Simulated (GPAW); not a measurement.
**Energy-loss spectra of AlN at finite momentum**

Wanted: the plasmon energy of AlN and how it moves with q. The cell comes from an older database entry, whose edges can differ from later determinations, mostly by under a per cent.

Method: DFT, PBE, plane-wave PAW (GPAW data sets), scalar-relativistic, RPA, finite momentum transfer, in GPAW 26.7.0.

The database entry behind the starting cell differs from later determinations by our own check (inner coordinate u about 0.002 short), so it need not match the best structure at ambient conditions.

## 1. The starting structure

The structure is hexagonal, space group P6_3mc (No. 186). The conventional cell has a = 3.113 Å, b = 3.113 Å, c = 4.981 Å, α = 90.00°, β = 90.00°, γ = 120.00°. Nearest to Al lie 4 N at 1.89 Å. Nearest to N lie 4 Al at 1.89 Å. Farther neighbours and most contacts between anions are not listed.

## 2. Ground state

First the ground state: is it a metal or has it a gap?

This step: DFT, PBE, plane-wave PAW (GPAW data sets), scalar-relativistic, ground state (GPAW 26.7.0).

The input, gs.py:

```python
from ase import Atoms
from ase.dft.bandgap import bandgap
from gpaw import GPAW, PW, FermiDirac

atoms = Atoms(['Al', 'Al', 'N', 'N'],
              cell=[[3.113000000000, 0.000000000000, 0.000000000000],
                    [-1.556500000000, 2.695937082000, 0.000000000000],
                    [0.000000000000, 0.000000000000, 4.981000000000]],
              scaled_positions=[[0.666666666700, 0.333333333300, 0.500000000000],
                                [0.333333333300, 0.666666666700, 0.000000000000],
                                [0.666666666700, 0.333333333300, 0.880000000000],
                                [0.333333333300, 0.666666666700, 0.380000000000]],
              pbc=[True, True, True])
atoms.calc = GPAW(mode=PW(500), xc='PBE', kpts={'size': (9, 9, 5), 'gamma': True},
                  occupations=FermiDirac(0.05), maxiter=150, txt='gs.txt')
print('energy (eV)', atoms.get_potential_energy())
print('Fermi level (eV)', atoms.calc.get_fermi_level())
print('valence electrons', atoms.calc.get_number_of_electrons())
print('gap (eV)', bandgap(atoms.calc, output=None)[0])
print('direct gap (eV)', bandgap(atoms.calc, direct=True, output=None)[0])
atoms.calc.write('gs.gpw')
```

Run with:

```
> OMP_NUM_THREADS=1 python gs.py
```

Numbers of over 12 decimals in the logs are rounded to 6 here.

Output:

```text
__  _  _
 | _ |_)|_||  |
 |__||  | ||/\| - 26.7.0

Versions:
  Python: 3.12.14
  ASE:    3.29.0
  Numpy:  2.5.5
  Scipy:  1.18.1
  Libxc:  7.0.0

Input parameters:
  mode=PW(ecut=500.0),
  kpts=MonkhorstPack(size=(9, 9, 5), gamma=True),
  maxiter=150,
  occupations=Occupations(name='fermi-dirac', width=0.05, fixmagmom=False),
  xc=XC(name='PBE')

Diagonalizing LCAO Hamiltonian
Converting LCAO to pw mode

           N

[...]
|          1 |        -6.970 |     2.000 |
|          2 |         0.162 |     2.000 |
[...]
|         12 |        17.302 |     0.000 |
|         13 |        19.295 |     0.000 |

Gap: 4.135 eV
Transition (v -> c):
  (s=0, k=0, n=7, [0.00, 0.00, 0.00]) -> (s=0, k=0, n=8, [0.00, 0.00, 0.00])
No difference between direct/indirect transitions

--- standard output ---
energy (eV) -28.517491
Fermi level (eV) 7.090318
valence electrons 16.0
gap (eV) 4.135265
direct gap (eV) 4.135265
[key lines of the parts left out:]
Converged in 8 steps
Free energy:     -28.517491
dipole moment: (0.000003, -0.000003, -6.805581)  # |e|*Ang
```

It took 11 s on 1 thread of Intel Xeon Platinum 8488C (Sapphire Rapids), shared host; peak memory 0.16 GiB.

This step gave:

| Property | Result |
| --- | --- |
| energy | -28.52 eV |
| Fermi energy | 7.090 eV |
| gap on the k-mesh | 4.135 eV |
| direct gap on the mesh | 4.135 eV |
| electrons | 16 |

There is a gap, 4.14 eV on this mesh (points off the mesh can give less).

## 3. Bands for the response

At the fixed density, many empty bands are solved on the mesh of the response, since the spectrum sums over them.

This step: DFT, PBE, plane-wave PAW (GPAW data sets), scalar-relativistic, bands at fixed density (GPAW 26.7.0).

The input, nscf.py:

```python
from ase.dft.bandgap import bandgap
from gpaw import GPAW, FermiDirac

calc = GPAW('gs.gpw').fixed_density(kpts={'size': (12, 12, 6), 'gamma': True}, nbands=36, convergence={'bands': 30},
                                    occupations=FermiDirac(0.001), txt='nscf.txt')
print('gap (eV)', bandgap(calc, output=None)[0])
print('direct gap (eV)', bandgap(calc, direct=True, output=None)[0])
print('top band over the Fermi level (eV)', min(calc.get_eigenvalues(kpt=k)[29] for k in range(len(calc.get_ibz_k_points()))) - calc.get_fermi_level())
calc.write('full.gpw', mode='all')
```

Run with:

```
> OMP_NUM_THREADS=1 python nscf.py
```

Output:

```text
Diagonalizing LCAO Hamiltonian
Converting LCAO to pw mode
convergence criteria:
- Maximum integral of absolute [eigenst]ate change: 4e-08 eV^2 / valence electron
maximum number of iterations: 150

SCF iterations
|iter     |      energy | eigst |  dens |
|iter:   1||             | +3.06 |       |
|iter:   2||             | +1.47 |       |
|iter:   3||             | +0.12 |       |
[...]
|iter:   9||             | -6.41 |       |
|iter:  10||             | -7.11 |       |
|iter:  11||             | -7.63c|       |
SCF steps: 11
  __  _  _
 | _ |_)|_||  |
 |__||  | ||/\| - 26.7.0

Versions:
  Python: 3.12.14
  ASE:    3.29.0
  Numpy:  2.5.5
  Scipy:  1.18.1
  Libxc:  7.0.0

Input parameters:
  mode=PW(ecut=500.0),
  convergence={'bands': 30},
  gpts=array([18, 18, 27]),
  kpts=MonkhorstPack(size=(12, 12, 6), gamma=True),
  maxiter=150,
  nbands=36,
  occupations=Occupations(name='fermi-dirac', width=0.001, fixmagmom=False),
  parallel={},
  xc=XC(name='PBE')

--- standard output ---
gap (eV) 4.135265
direct gap (eV) 4.135265
top band over the Fermi level (eV) 27.614677
```

Wall time 55 s (1 thread); peak memory 0.24 GiB.

## 4. Loss at finite momentum

At finite momentum transfer the loss function −Im 1/ε shows plasmons and single-particle transitions.

This step: DFT, PBE, plane-wave PAW (GPAW data sets), scalar-relativistic, RPA, finite momentum transfer (GPAW 26.7.0).

The input, eels.py:

```python
import numpy as np
from gpaw.response.df import DielectricFunction

df = DielectricFunction('full.gpw', frequencies={'type': 'nonlinear', 'domega0': 0.03, 'omega2': 8},
                        ecut=50,
                        eta=0.15,
                        nbands=30,
                        txt='df.txt')
for i, q_c in enumerate([[0.0833333333, 0.0000000000, 0.0000000000], [0.1666666667, 0.0000000000, 0.0000000000], [0.2500000000, 0.0000000000, 0.0000000000], [0.3333333333, 0.0000000000, 0.0000000000], [0.4166666667, 0.0000000000, 0.0000000000]]):
    df.get_eels_spectrum(xc='RPA', q_c=np.array(q_c), filename=f'eels_{i}.csv')
```

Run with:

```
> OMP_NUM_THREADS=1 python eels.py
```

Output:

```text
Using integrator: PointIntegrator
NonLinearFrequencyDescriptor(from 0.000 to 47.611 eV, 459 points)
Nonperiodic BCs:  [False False False]
Using integrator: PointIntegrator
NonLinearFrequencyDescriptor(from 0.000 to 47.611 eV, 459 points)
Nonperiodic BCs:  [False False False]

Calculating chi0 body with:
    Ground state adapter containing:
    Number of spins: 1
    Number of kpoints: 864
    Number of irreducible kpoints: 100
    Number of completely occupied states: 8
    Number of partially occupied states: 8

    Linear response parametrization:
    q_c: [0.0833333333, 0.0, 0.0]
    Number of frequency points: 459
    Planewave cutoff: 50.0
    Number of bands: 30
    Number of planewaves: 35
    Broadening (eta): 0.15

Integrating chi0 body.

Symmetries of q_c:
    Direct symmetries (Uq -> q): 2
    Indirect symmetries (TUq -> q): 0
In total 2 allowed symmetries.

468 groups of equivalent kpoints. 45.833333% reduction.

Integral kind: spectral function
```

The job ended after 66 s (1 thread; peak memory 0.23 GiB).

Numbers from this step:

```
centre of weight of the strongest loss peak in the window : 21.59 eV
```

The momentum lies along (0.87, 0.50, 0.00); shown as far as the bands summed reach, 27 eV. Table of loss function −Im 1/ε(q,E) by energy loss; read off at these points:

```tsv
energy loss (eV)	q = 0.19 Å⁻¹	q = 0.39 Å⁻¹	q = 0.58 Å⁻¹	q = 0.78 Å⁻¹	q = 0.97 Å⁻¹
0.0	0	0	0	0	0
1.0	7.4e-4	7.0e-4	6.4e-4	5.8e-4	5.3e-4
2.0	0.00157	0.00146	0.00133	0.00121	0.00110
3.0	0.00263	0.00241	0.00217	0.00197	0.00179
4.0	0.00469	0.00393	0.00339	0.00304	0.00276
5.0	0.0200	0.0128	0.00730	0.00544	0.00485
6.0	0.0348	0.0324	0.0289	0.0257	0.0264
7.0	0.0773	0.0922	0.0857	0.0727	0.0613
8.0	0.120	0.115	0.112	0.0966	0.0854
9.0	0.202	0.173	0.124	0.106	0.0882
10.0	0.239	0.191	0.167	0.138	0.119
11.0	0.240	0.251	0.217	0.184	0.181
12.0	0.244	0.251	0.246	0.221	0.207
13.0	0.237	0.229	0.234	0.242	0.254
14.0	0.296	0.278	0.269	0.257	0.271
15.0	0.285	0.308	0.323	0.359	0.396
16.0	0.442	0.465	0.511	0.498	0.504
17.0	0.497	0.519	0.539	0.541	0.510
18.0	0.732	0.744	0.744	0.752	0.693
19.0	1.21	1.14	1.03	0.943	0.805
20.0	1.90	1.68	1.54	1.28	0.923
21.0	2.45	2.23	1.88	1.55	1.17
21.8	3.14	2.47	2.06	1.70	1.36
22.0	2.84	2.44	2.10	1.69	1.35
23.0	2.02	2.06	1.85	1.58	1.29
24.0	1.46	1.45	1.39	1.18	0.956
25.0	1.15	1.18	1.15	1.09	0.939
26.0	0.981	1.02	1.06	1.04	0.908
27.0	0.865	0.914	0.960	1.00	0.982
```

The loss function −Im 1/ε(q,E) (q = 0.19 Å⁻¹) has its highest peak at 21.8 eV.

## 5. Summary of results

```json
{
  "centre of weight of the strongest loss peak in the window (loss at finite momentum, q = 0.19 per Å)": "21.6 eV"
}
```

In words: At q = 0.19 Å⁻¹ the loss function has distinct maxima near 21.8 eV. Loss at finite momentum: the centre of weight of the main loss peak, taken over the points above half height, moves from 21.6 eV at q = 0.19 Å⁻¹ to 22.0 eV at 0.58 Å⁻¹. Heights and fine structure depend on the k-mesh and the broadening typed. The window ends at 27 eV, and stronger loss can lie above it. Excitons are missing, and the PBE gap shifts the onset of loss.

[Machine, clock and banner lines and Python warnings are left out of the logs.]

[Logs are printed without paths, hosts, clocks, repeated set-up lines and the standing remarks that a program may print on its own settings, such as how far it seeks lower states.]

[Hosts, paths, dates, database ids (printed as entryN), source tags and the programs' standing remarks are cut or masked in the printed files.]
